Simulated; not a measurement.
# Lu2CCl2 (layers cut from the bulk crystal): the gap up the ladder of methods

Wanted: a ladder of band gaps for Lu2CCl2 (layers cut from the bulk crystal), from density functionals to G0W0.

Program: an electronic-structure code. Level of theory: density functionals, hybrids and G0W0, plane waves, PAW. Results are calculated unless marked as measured.

Report form: the programs' logs are mostly left out.

In doubt: one-shot GW on d or f shells is unsure (steps 6, 7), so the values of those runs are not to be relied on; masses and optical values from hybrid runs of this build are listed as unsure (step 7), which bears on the screening that GW takes from such a start.

### Step 1. The starting structure

The cell holds 5 atoms: 2 Cl, 2 Lu and 1 C. Cell: a = 3.531 Å, b = 3.531 Å, c = 35.200 Å, α = 90.0°, β = 90.0°, γ = 120.0°. It derives from Lu2CCl2. Vacuum lies along c.

The structure was relaxed with PBEsol-D3(BJ). At the settings of the band run the largest force is still 0.06 eV/Å. The runs that relaxed it are not among those shown. Spin-orbit coupling is left out unless a step names it. The default PAW set here is soft_2. Its files were made with PBE. The Coulomb interaction is cut off across the vacuum.

### Step 2. PBEsol on the 6×6×1 mesh

Levels along a band path and on the mesh show where this functional puts the band edges.

This step: DFT, PBEsol, plane waves, PAW.

input.yaml reads:

```yaml
crystal:
  lattice:
    - [3.5308224587, 0.0, 0.0]
    - [-1.7654112294, 3.0577819455, 0.0]
    - [0.0, 0.0, 35.2]
  atoms:
    - { symbol: Cl, position: [0.2762067727, 0.7237932273, 0.4147911811] }
    - { symbol: Lu, position: [0.9428734393, 0.0571265607, 0.4635571155] }
    - { symbol: C, position: [0.609540106, 0.390459894, 0.5] }
    - { symbol: Lu, position: [0.2762067727, 0.7237932273, 0.5364428845] }
    - { symbol: Cl, position: [0.9428734393, 0.0571265607, 0.5852088189] }
  periodic: [true, true, false]
kpoints:
  mp_grid: { grid: [6, 6, 1] }
  band_path:
    path:
      - [0, 0, 0]
      - [0.5, 0, 0]
      - [0.3333333333333, 0.3333333333333, 0]
      - [0, 0, 0]
    npoints: 10
hamiltonian:
  xc: pbesol
scf:
  occupations: { method: fermi_dirac, width: 0.02 }
  n_extra_bands: 5
output:
  eigenvalues: true
  forces: true
  stress: true
  write_density: true
  write_potential: true
  elf: true
  volumetric_format: npy
```

Launch:

```sh
dft run input.yaml --threads 4 --pin off --max-ram 17510MiB --backend cpu --events-out ev --progress --plain --runs-dir out
```

Elapsed: 5.6 s, on 4 threads of Arm Neoverse V2, shared host; peak memory 0.77 GiB.

Numbers from this step:

```yaml
filled_bands: 34
gap: 0.7531 eV
valence_top_at: Γ
conduction_bottom_at: M
least_direct_gap: 0.8826 eV
cell_height: 35.2 Å
thickness_between_outer_atoms: 5.999 Å
ionisation_potential_top_face: 5.629 eV
electron_affinity_top_face: 4.876 eV
```

Over mesh and path the gap is 0.753 eV, from k = Γ to k = (0.500, 0.000, 0.000). The least direct gap found is 0.883 eV, at k = (0.500, 0.000, 0.000).

### Step 3. PBEsol+SOC on the 9×9×1 mesh

This run has two-component orbitals with spin-orbit coupling.

This step: DFT, PBEsol with spin-orbit coupling, plane waves, PAW.

Changes to input.yaml since step 2:

```diff
@@ -13,3 +13,3 @@
 kpoints:
-  mp_grid: { grid: [6, 6, 1] }
+  mp_grid: { grid: [9, 9, 1] }
   band_path:
@@ -25,3 +25,6 @@
   occupations: { method: fermi_dirac, width: 0.02 }
-  n_extra_bands: 5
+  n_extra_bands: 10
+magnetization:
+  noncollinear: true
+  spin_orbit: true
 output:
@@ -30,5 +33 @@
   stress: true
-  write_density: true
-  write_potential: true
-  elf: true
-  volumetric_format: npy
```

Run time: 93 s. Hardware: 4 threads; peak memory 2.1 GiB; 6 min of CPU time.

This step gave:

| Item | Value |
| --- | --- |
| filled bands | 68 |
| gap | 0.7380 eV |
| valence top at | Γ |
| conduction bottom at | M |
| least direct gap | 0.8552 eV |
| cell height | 35.2 Å |
| thickness between outer atoms | 5.999 Å |
| ionisation potential (top face) | 5.610 eV |
| electron affinity (top face) | 4.872 eV |

Over mesh and path the gap is 0.738 eV, from k = Γ to k = (0.500, 0.000, 0.000). The least direct gap found is 0.855 eV, at k = (0.500, 0.000, 0.000). On the 9×9×1 mesh alone the same run gives 0.789 eV, so that mesh misses an edge of PBEsol+SOC: 0.789 − 0.738 = +0.051 eV. PBEsol+SOC against PBEsol: 0.738 − 0.753 = −0.015 eV. The runs also differ in mesh (6×6×1 and 9×9×1), so how much of this comes from spin-orbit coupling alone is not known.

### Step 4. HSE06 on the 6×6×1 mesh

HSE06 mixes in a quarter of exact exchange at short range.

This step: DFT, HSE06, plane waves, PAW.

input.yaml reads:

```yaml
crystal:
  lattice:
    - [3.5308224587, 0.0, 0.0]
    - [-1.7654112294, 3.0577819455, 0.0]
    - [0.0, 0.0, 35.2]
  atoms:
    - { symbol: Cl, position: [0.2762067727, 0.7237932273, 0.4147911811] }
    - { symbol: Lu, position: [0.9428734393, 0.0571265607, 0.4635571155] }
    - { symbol: C, position: [0.609540106, 0.390459894, 0.5] }
    - { symbol: Lu, position: [0.2762067727, 0.7237932273, 0.5364428845] }
    - { symbol: Cl, position: [0.9428734393, 0.0571265607, 0.5852088189] }
  periodic: [true, true, false]
kpoints:
  mp_grid: { grid: [6, 6, 1] }
  band_path:
    path: [[0.0, 0.0, 0.0], [0.5, 0.0, 0.0], [0.3333333333, 0.3333333333, 0.0]]
    npoints: 1
hamiltonian:
  xc: hse06
scf:
  occupations: { method: fixed }
  n_extra_bands: 5
  convergence: { dr2_threshold: 1.0e-10 }
output:
  eigenvalues: true
```

Elapsed: 1.8 min, on 4 threads; peak memory 6 GiB.

This step gave:

- gap: 1.653 eV
- valence top at: Γ
- conduction bottom at: M
- least direct gap: 1.798 eV
- ionisation potential (top face): 6.170 eV
- electron affinity (top face): 4.517 eV
- exact-exchange fraction: 0.25

Over mesh and listed points the gap is 1.653 eV, from k = Γ to k = (0.500, 0.000, 0.000). The least direct gap found is 1.798 eV, at k = (0.500, 0.000, 0.000). HSE06 against PBEsol: 1.653 − 0.753 = +0.900 eV, with the same mesh, files and cutoff, and both edges at the same k points.

### Step 5. PBE0 on the 6×6×1 mesh

PBE0 mixes in a quarter of exact exchange at all distances.

This step: DFT, PBE0, plane waves, PAW.

Changes to input.yaml since step 4:

```diff
@@ -18,3 +18,3 @@
 hamiltonian:
-  xc: hse06
+  xc: pbe0
 scf:
@@ -22,3 +22,2 @@
   n_extra_bands: 5
-  convergence: { dr2_threshold: 1.0e-10 }
 output:
```

Elapsed: 94 s, on 4 threads; peak memory 6 GiB.

Numbers from this step:

| Item | Value |
| --- | --- |
| gap | 2.336 eV |
| valence top at | Γ |
| conduction bottom at | M |
| least direct gap | 2.479 eV |
| ionisation potential (top face) | 6.531 eV |
| electron affinity (top face) | 4.194 eV |
| exact-exchange fraction | 0.25 |

Over mesh and listed points the gap is 2.336 eV, from k = Γ to k = (0.500, 0.000, 0.000). The least direct gap found is 2.479 eV, at k = (0.500, 0.000, 0.000). PBE0 against HSE06: 2.336 − 1.653 = +0.683 eV, with the same mesh, files and cutoff, and both edges at the same k points.

### Step 6. G0W0@PBEsol, 6×6×1 mesh, 452 empty bands, screening to 65 eV

G0W0 replaces the xc potential by a self-energy built once from the orbitals of the start. Levels are corrected in the window of bands that the input names, at points of the mesh.

This step: G0W0 on PBEsol, plane waves, PAW.

Changes to input.yaml since step 5:

```diff
@@ -14,11 +14,12 @@
   mp_grid: { grid: [6, 6, 1] }
-  band_path:
-    path: [[0.0, 0.0, 0.0], [0.5, 0.0, 0.0], [0.3333333333, 0.3333333333, 0.0]]
-    npoints: 1
 hamiltonian:
-  xc: pbe0
+  xc: pbesol
 scf:
   occupations: { method: fixed }
-  n_extra_bands: 5
-output:
-  eigenvalues: true
+  convergence: { dr2_threshold: 1.0e-10 }
+gw:
+  n_empty_bands: 452
+  ecut_chi: 65.0
+  qp_bands: [v2, c2]
+  qp_kpoints: band_edges
+  screening: { model: contour_deformation }
```

Elapsed: 4 min, on 4 threads; peak memory 3.2 GiB; 16 min of CPU time.

Numbers from this step:

| Quantity | Value |
| --- | --- |
| bands summed | 486 |
| plane waves in the screening matrix | 461 |
| G0W0 gap over the corrected points | 1.541 eV |
| k of the valence top | 0, 0, 0 |
| k of the conduction bottom | 0, -0.5, 0 |
| starting gap on the mesh | 0.7531 eV |
| Z at the valence top | 0.6669 |
| Z at the conduction bottom | 0.6949 |
| least direct G0W0 gap over the corrected points | 1.617 eV |

Over all 7 irreducible mesh points the G0W0 gap is 1.541 eV, from k = Γ to k = (0.000, -0.500, 0.000). The PBEsol gap of this run on the mesh is 0.753 eV. The two states that bound the G0W0 gap lie that far apart at the start, so the correction of the gap is 1.541 − 0.753 = +0.788 eV.

### Step 7. G0W0@HSE06, 6×6×1 mesh, 210 empty bands, screening to 39 eV

This step: G0W0 on HSE06, plane waves, PAW.

Changes to input.yaml since step 6:

```diff
@@ -15,9 +15,8 @@
 hamiltonian:
-  xc: pbesol
+  xc: hse06
 scf:
   occupations: { method: fixed }
-  convergence: { dr2_threshold: 1.0e-10 }
 gw:
-  n_empty_bands: 452
-  ecut_chi: 65.0
+  n_empty_bands: 210
+  ecut_chi: 39.0
   qp_bands: [v2, c2]
```

Elapsed: 5.6 min, on 4 threads; peak memory 8.8 GiB.

This step gave:

| Item | Value |
| --- | --- |
| bands summed | 244 |
| plane waves in the screening matrix | 197 |
| G0W0 gap over the corrected points | 2.088 eV |
| k of the valence top | 0, 0, 0 |
| k of the conduction bottom | 0, -0.5, 0 |
| starting gap on the mesh | 1.653 eV |
| Z at the valence top | 0.7638 |
| Z at the conduction bottom | 0.7907 |
| least direct G0W0 gap over the corrected points | 2.184 eV |

Over all 7 irreducible mesh points the G0W0 gap is 2.088 eV, from k = Γ to k = (0.000, -0.500, 0.000). The HSE06 gap of this run on the mesh is 1.653 eV. The two states that bound the G0W0 gap lie that far apart at the start, so the correction of the gap is 2.088 − 1.653 = +0.435 eV. G0W0@HSE06 against G0W0@PBEsol with 244 bands (a further run, in the table below): 2.088 − 1.481 = +0.607 eV, with the same mesh, files and cutoffs, and both edges at the same k points.

### Step 8. All levels together

Each gap is the least one over the points named; times are wall times on shared hosts, not benchmarks. A G0W0 time includes the run's own self-consistent start. Runs with listed points see these and the mesh alone, so an edge that moves elsewhere is missed. Rows marked * are further runs, not shown as steps, whose inputs differ from the G0W0 step on the same start in the columns given; solver thresholds can differ too. Rows marked ? have an edge level that the program doubts. Symmetry makes (0.500, 0.000, 0.000) and (0.000, -0.500, 0.000) one point.

| level | mesh | files, cutoff | bands summed, screening | points | gap (eV) | valence top | conduction bottom | least direct gap (eV) | time |
| --- | --- | --- | --- | --- | --- | --- | --- | --- | --- |
| PBEsol | 6×6×1 | soft_2 PAW, 420 eV | - | mesh and path | 0.753 | Γ | (0.500, 0.000, 0.000) | 0.883 | 5.6 s |
| PBEsol+SOC | 9×9×1 | soft_2 PAW, 420 eV | - | mesh and path | 0.738 | Γ | (0.500, 0.000, 0.000) | 0.855 | 93 s |
| HSE06 | 6×6×1 | soft_2 PAW, 420 eV | - | mesh and listed points | 1.653 | Γ | (0.500, 0.000, 0.000) | 1.798 | 1.8 min |
| PBE0 | 6×6×1 | soft_2 PAW, 420 eV | - | mesh and listed points | 2.336 | Γ | (0.500, 0.000, 0.000) | 2.479 | 94 s |
| G0W0@PBEsol*? | 6×6×1 | soft_2 PAW, 420 eV | 108, 19.5 eV | all 7 irreducible mesh points | 1.532 | Γ | (0.000, -0.500, 0.000) | 1.540 | 33 s |
| G0W0@PBEsol* | 6×6×1 | soft_2 PAW, 420 eV | 244, 39 eV | all 7 irreducible mesh points | 1.481 | Γ | (0.000, -0.500, 0.000) | 1.538 | 76 s |
| G0W0@PBEsol | 6×6×1 | soft_2 PAW, 420 eV | 486, 65 eV | all 7 irreducible mesh points | 1.541 | Γ | (0.000, -0.500, 0.000) | 1.617 | 4 min |
| G0W0@PBEsol* | 6×6×1 | soft_2 PAW, 420 eV | 864, 97.5 eV | all 7 irreducible mesh points | 1.583 | Γ | (0.000, -0.500, 0.000) | 1.673 | 13 min |
| G0W0@PBEsol* | 9×9×1 | soft_2 PAW, 420 eV | 244, 39 eV | 11 of 12 irreducible mesh points | 1.649 | Γ | (0.000, 0.444, 0.000) | 1.699 | 3.6 min |
| G0W0@PBEsol* | 3×3×1 | soft_2 PAW, 420 eV | 244, 39 eV | all 3 irreducible mesh points | 1.643 | Γ | (0.000, 0.333, 0.000) | 1.768 | 16 s |
| G0W0@HSE06 | 6×6×1 | soft_2 PAW, 420 eV | 244, 39 eV | all 7 irreducible mesh points | 2.088 | Γ | (0.000, -0.500, 0.000) | 2.184 | 5.6 min |

### Step 9. Summary of results

* PBEsol, over mesh and path: 0.753 eV
* PBEsol+SOC, over mesh and path: 0.738 eV
* HSE06, over mesh and listed points: 1.653 eV
* PBE0, over mesh and listed points: 2.336 eV
* G0W0@PBEsol (486 bands, 6×6×1), over all 7 irreducible mesh points: 1.541 eV
* G0W0@HSE06, over all 7 irreducible mesh points: 2.088 eV
* known limits: finite bands, screening cutoff and k mesh; no spin-orbit coupling in G0W0; screening cutoff under 40 eV in some runs; crude mesh

The rows run from 0.738 eV (PBEsol+SOC) to 2.336 eV (PBE0). They differ in mesh, bands and screening cutoff of G0W0 and the points over which the gap was sought as well as in level, so only pairs that share these are like for like. HSE06 against PBEsol: 1.653 − 0.753 = +0.900 eV, with the same mesh, files and cutoff, and both edges at the same k points. PBE0 against HSE06: 2.336 − 1.653 = +0.683 eV, with the same mesh, files and cutoff, and both edges at the same k points. G0W0@HSE06 against G0W0@PBEsol with 244 bands: 2.088 − 1.481 = +0.607 eV, with the same mesh, files and cutoffs, and both edges at the same k points. G0W0@PBEsol (486 bands, 6×6×1) moves the gap of its own start on the mesh by 1.541 − 0.753 = +0.788 eV, between the same two levels. Both edges that PBEsol shows over mesh and path lie at k points where levels were corrected. Levels at other points were not corrected, so a lower G0W0 gap elsewhere in the zone is not ruled out. G0W0@HSE06 moves the gap of its own start on the mesh by 2.088 − 1.653 = +0.435 eV, between the same two levels. Both edges that HSE06 shows over mesh and listed points lie at k points where levels were corrected. Levels at other points were not corrected, so a lower G0W0 gap elsewhere in the zone is not ruled out. What spin-orbit coupling does to the G0W0 levels was not computed, so no sum with the G0W0 gap is formed. For G0W0@PBEsol: from 108 bands and 19.5 eV to 864 bands and 97.5 eV the gap moves by 1.583 − 1.532 = +0.051 eV (rung by rung 1.532, 1.481, 1.541, 1.583 eV); bands and screening cutoff rise together, so their parts are not told apart. A line in one over the bands through the two highest rungs gives 1.583 + (1.583 − 1.541) × 486 / (864 − 486) = 1.637 eV, and through the pair below 1.541 + (1.541 − 1.481) × 244 / (486 − 244) = 1.601 eV. The two differ by 0.036 eV, not under the 0.030 eV asked, so the law does not hold well over these rungs and the limit is not known. The other G0W0 rows are shown at one basis each (244 bands), so their distance from the limit is not known here. With the 9×9×1 mesh in place of the 6×6×1 mesh and all else as in the G0W0@PBEsol row with 244 bands, the gap differs by 1.649 − 1.481 = +0.168 eV, and that of the start by 0.813 − 0.753 = +0.060 eV; an edge lies at another k point, so this need not be the shift of one pair of states. With the 3×3×1 mesh in place of the 6×6×1 mesh and all else as in the G0W0@PBEsol row with 244 bands, the gap differs by 1.643 − 1.481 = +0.162 eV, and that of the start by 1.136 − 0.753 = +0.383 eV; an edge lies at another k point, so this need not be the shift of one pair of states. The G0W0 runs are scalar-relativistic. The cell holds Lu; where the f levels lie against the gap was not analysed here. G0W0 is shown with one set of atomic data (soft_2 PAW), so the error from the files is not known here. A screening cutoff under 40 eV is crude: G0W0@HSE06 with 244 bands at 39 eV, G0W0@PBEsol with 108 bands at 19.5 eV and G0W0@PBEsol with 244 bands at 39 eV. The 3×3×1 mesh is crude for this cell: the images of its supercell lie only 11 Å apart.

[Paths, hosts, dates, memory and timing lines, banners, echoed tables and standing remarks are left out of the program output.]

[Logs are printed without paths, hosts, clocks, repeated set-up lines and the standing remarks that a program may print on its own settings, such as how far it seeks lower states.]

[Runs of the session that timed out or met a known fault of the program may be left out.]

[Cells called generated may have been cut or substituted from an entry of the Crystallography Open Database or the Materials Project.]

[Hosts, paths, dates, database ids (printed as entryN), source tags and the programs' standing remarks are cut or masked in the printed files.]
